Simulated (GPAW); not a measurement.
# Monolayer T-PtSe2, strain +2 %: surface electronic structure, part 3 of 3

How far below the vacuum do the levels of monolayer T-PtSe2, strain +2 % lie, and where along the normal do they sit? Spin–orbit coupling is left out of the bands unless a step names it.

GPAW 26.7.0; DFT, PBEsol, PAW datasets of GPAW, plane waves, scalar-relativistic.

So far, gap on the k-mesh (eV): step 2 (relaxing the atoms) 1.54.

## Step 3: Layer-resolved bands, DOS and potential (continued)

Peaks of A(k,E) at the labelled points: for each region the eleven nearest the zero at most, each over 6 % of that point's highest, and the highest may be left out; weight and spread sum the levels within three half widths or 0.3 eV, so near peaks share levels. Peaks of the spectral function, the first 40 of 75 rows:

| point | weight on | E (eV) | A (1/eV) | weight near the peak | rms spread of levels (eV) |
| --- | --- | --- | --- | --- | --- |
| K | total | -5.45 | 3.457 | 1 | 0 |
| K | total | -4.97 | 6.535 | 2 | 0 |
| K | total | -3.49 | 6.445 | 2 | 0 |
| K | total | -2.67 | 3.432 | 1 | 0 |
| K | total | -2.17 | 3.39 | 1 | 0 |
| K | total | -1.13 | 6.435 | 2 | 0 |
| K | total | 1.73 | 6.37 | 2 | 0 |
| K | top | -5.45 | 0.176 | 0.05 | 0 |
| K | top | -4.97 | 0.36 | 0.109 | 0 |
| K | top | -3.49 | 0.902 | 0.283 | 0 |
| K | top | -2.67 | 0.101 | 0.022 | 0 |
| K | top | -2.17 | 0.389 | 0.118 | 0 |
| K | top | -1.13 | 0.916 | 0.285 | 0 |
| K | top | 1.73 | 1.094 | 0.344 | 0 |
| K | middle | -5.45 | 1.257 | 0.364 | 0 |
| K | middle | -4.97 | 2.292 | 0.699 | 0 |
| K | middle | -3.49 | 3.331 | 1.038 | 0 |
| K | middle | -2.67 | 1.707 | 0.513 | 0 |
| K | middle | -2.17 | 0.414 | 0.095 | 0 |
| K | middle | -1.13 | 2.897 | 0.904 | 0 |
| K | middle | 1.73 | 1.626 | 0.51 | 0 |
| Γ | total | -5.35 | 6.562 | 2 | 0 |
| Γ | total | -4.99 | 3.639 | 1 | 0 |
| Γ | total | -2.95 | 6.407 | 2 | 0 |
| Γ | total | -1.15 | 3.372 | 1 | 0 |
| Γ | total | -0.57 | 3.838 | 1 | 0 |
| Γ | total | -0.25 | 6.661 | 2 | 0 |
| Γ | total | 2.85 | 6.365 | 2 | 0 |
| Γ | total | 4.47 | 3.328 | 1 | 0 |
| Γ | total | 5.13 | 3.501 | 1 | 0 |
| Γ | top | -5.35 | 0.18 | 0.044 | 0 |
| Γ | top | -4.99 | 0.588 | 0.182 | 0 |
| Γ | top | -1.15 | 0.538 | 0.16 | 0 |
| Γ | top | -0.57 | 0.796 | 0.23 | 0 |
| Γ | top | -0.25 | 0.633 | 0.177 | 0 |
| Γ | top | 2.85 | 0.815 | 0.255 | 0 |
| Γ | top | 4.47 | 0.888 | 0.272 | 0 |
| Γ | top | 5.13 | 0.608 | 0.172 | 0 |
| Γ | middle | -5.35 | 3.64 | 1.12 | 0 |
| Γ | middle | -4.99 | 1.582 | 0.417 | 0 |

From the valence-band maximum. Planar mean, electrostatic potential against z:

| z (Å) | planar mean, electrostatic potential (eV) |
| --- | --- |
| 0.0 | 5.67 |
| 0.5 | 5.67 |
| 1.0 | 5.67 |
| 1.5 | 5.67 |
| 2.0 | 5.67 |
| 2.5 | 5.67 |
| 3.0 | 5.67 |
| 3.5 | 5.67 |
| 4.0 | 5.67 |
| 4.5 | 5.66 |
| 5.0 | 5.64 |
| 5.5 | 5.56 |
| 6.0 | 5.20 |
| 6.5 | 3.63 |
| 7.0 | -2.62 |
| 7.5 | -14.5 |
| 8.0 | -8.49 |
| 8.5 | -11.5 |
| 9.0 | -11.9 |
| 9.5 | -8.16 |
| 10.0 | -14.6 |
| 10.5 | -3.36 |
| 11.0 | 3.43 |
| 11.5 | 5.16 |
| 12.0 | 5.55 |
| 12.5 | 5.64 |
| 13.0 | 5.66 |
| 13.5 | 5.67 |
| 14.0 | 5.67 |
| 14.5 | 5.67 |
| 15.0 | 5.67 |
| 15.5 | 5.67 |
| 16.0 | 5.67 |
| 16.5 | 5.67 |
| 17.0 | 5.67 |

The DOS has structure finer than the step of the table below, so its rows give means over 0.5 eV, whole bins alone (the curve runs from -15.4 to 6.42 eV). Peaks (eV: height): -12.38: 5.54, -5.28: 4.73, -4.88: 6.14, -3.58: 7.32, -2.38: 6.14, -0.28: 3.89, 2.12: 3.86.

Table of DOS by E, zero at the valence-band maximum; means over each step:

| E (eV) | DOS (states/eV/cell) |
| --- | --- |
| -15.0 | 0 |
| -14.5 | 0.0137 |
| -14.0 | 0.572 |
| -13.5 | 0.906 |
| -13.0 | 1.38 |
| -12.5 | 4.08 |
| -12.0 | 1.05 |
| -11.5 | 0 |
| -11.0 | 0 |
| -10.5 | 0 |
| -10.0 | 0 |
| -9.5 | 0 |
| -9.0 | 0 |
| -8.5 | 0 |
| -8.0 | 0 |
| -7.5 | 0 |
| -7.0 | 0 |
| -6.5 | 0.0338 |
| -6.0 | 1.01 |
| -5.5 | 2.50 |
| -5.0 | 4.73 |
| -4.5 | 3.01 |
| -4.0 | 1.87 |
| -3.5 | 4.90 |
| -3.0 | 1.88 |
| -2.5 | 3.64 |
| -2.0 | 2.29 |
| -1.5 | 2.76 |
| -1.0 | 2.70 |
| -0.5 | 2.99 |
| 0.0 | 1.70 |
| 0.5 | 0.00297 |
| 1.0 | 0.149 |
| 1.5 | 2.33 |
| 2.0 | 3.40 |
| 2.5 | 1.96 |
| 3.0 | 0.156 |
| 3.5 | 0 |
| 4.0 | 5.8e-4 |
| 4.5 | 0.312 |
| 5.0 | 1.26 |
| 5.5 | 1.96 |
| 6.0 | 3.07 |

Electrostatic potential energy averaged over the atom's compensation charge by atom:

| atom | electrostatic potential energy averaged over the atom's compensation charge (eV) |
| --- | --- |
| Se1 | -184 |
| Pt2 | -94 |
| Se3 | -184 |

States with weight above 0.08 nearest the zero at K of the zone, within the window kept, -6.2 to 5.1 eV (levels that the program groups as degenerate share a row):

| E (eV) | weight, total | weight, top | weight, middle |
| --- | --- | --- | --- |
| -5.45 | 1.00 | 0.05 | 0.36 |
| -4.97 | 2.00 | 0.11 | 0.70 |
| -3.50 | 2.00 | 0.28 | 1.04 |
| -2.67 | 1.00 | 0.02 | 0.51 |
| -2.16 | 1.00 | 0.12 | 0.10 |
| -1.13 | 2.00 | 0.28 | 0.90 |
| 1.72 | 2.00 | 0.34 | 0.51 |

States with weight above 0.08 nearest the zero at Γ of the zone, within the window kept, -6.2 to 5.1 eV (levels that the program groups as degenerate share a row):

| E (eV) | weight, total | weight, top | weight, middle |
| --- | --- | --- | --- |
| -5.36 | 2.00 | 0.04 | 1.12 |
| -4.99 | 1.00 | 0.18 | 0.42 |
| -2.96 | 2.00 | 0.01 | 1.21 |
| -1.15 | 1.00 | 0.16 | 0.17 |
| -0.58 | 1.00 | 0.23 | 0.33 |
| -0.24 | 2.00 | 0.18 | 0.30 |
| 2.84 | 2.00 | 0.26 | 0.32 |
| 4.46 | 1.00 | 0.27 | 0.16 |
| 5.12 | 1.00 | 0.17 | 0.21 |

States with weight above 0.08 nearest the zero at M of the zone, within the window kept, -6.2 to 5.1 eV (levels that the program groups as degenerate share a row):

| E (eV) | weight, total | weight, top | weight, middle |
| --- | --- | --- | --- |
| -3.90 | 1.00 | 0.12 | 0.39 |
| -3.80 | 1.00 | 0.13 | 0.23 |
| -2.53 | 1.00 | 0.00 | 0.81 |
| -2.45 | 1.00 | 0.02 | 0.66 |
| -2.19 | 1.00 | 0.07 | 0.26 |
| -2.03 | 1.00 | 0.12 | 0.41 |
| -1.31 | 1.00 | 0.22 | 0.24 |
| 2.19 | 1.00 | 0.17 | 0.37 |
| 2.65 | 1.00 | 0.14 | 0.13 |
| 4.70 | 1.00 | 0.19 | 0.29 |

The largest force component on a free atom is 0.034 eV/Å, a little over the usual target of 0.03 eV/Å.

## Step 4: Results

| Property | Result |
| --- | --- |
| ionisation potential | 5.67 eV |
| electron affinity (Kohn–Sham) | 4.48 eV |

**Reading.** The valence top of monolayer T-PtSe2, strain +2 % lies 5.67 eV below the vacuum and the lowest empty level 4.48 eV. The gap on the path is indirect, from a point between K and Γ to a point between Γ and M. The strain counts from the parent's lattice, not from this functional's own. Where the k-mesh misses a band edge that the path finds, ionisation potential and affinity are moved to the path's edges (step: bands). Spin–orbit coupling is left out, which matters for the heavy atoms here. The affinity uses the Kohn–Sham gap, which is too small, so the true affinity is lower and the true ionisation potential usually higher.

Wall times of the underlying runs (GPAW, PBEsol, PtSe2, 3 atoms, cutoff 420 eV), all on 2 MPI ranks of Intel Xeon at 2.80GHz (Skylake/Cascade Lake), shared host:

| run | k-mesh | wall time |
| --- | --- | --- |
| relaxation | 6×6×1 | 53 s |
| SCF and bands | 12×12×1 | 2 min |

[Hosts, paths, dates, database ids (printed as entryN), source tags and the programs' standing remarks are cut or masked in the printed files.]

[Maps of the electrostatic potential energy from the unnamed code leave out the sawtooth potential of an applied field or a dipole correction, so their vacuum need not be flat; work functions include it.]
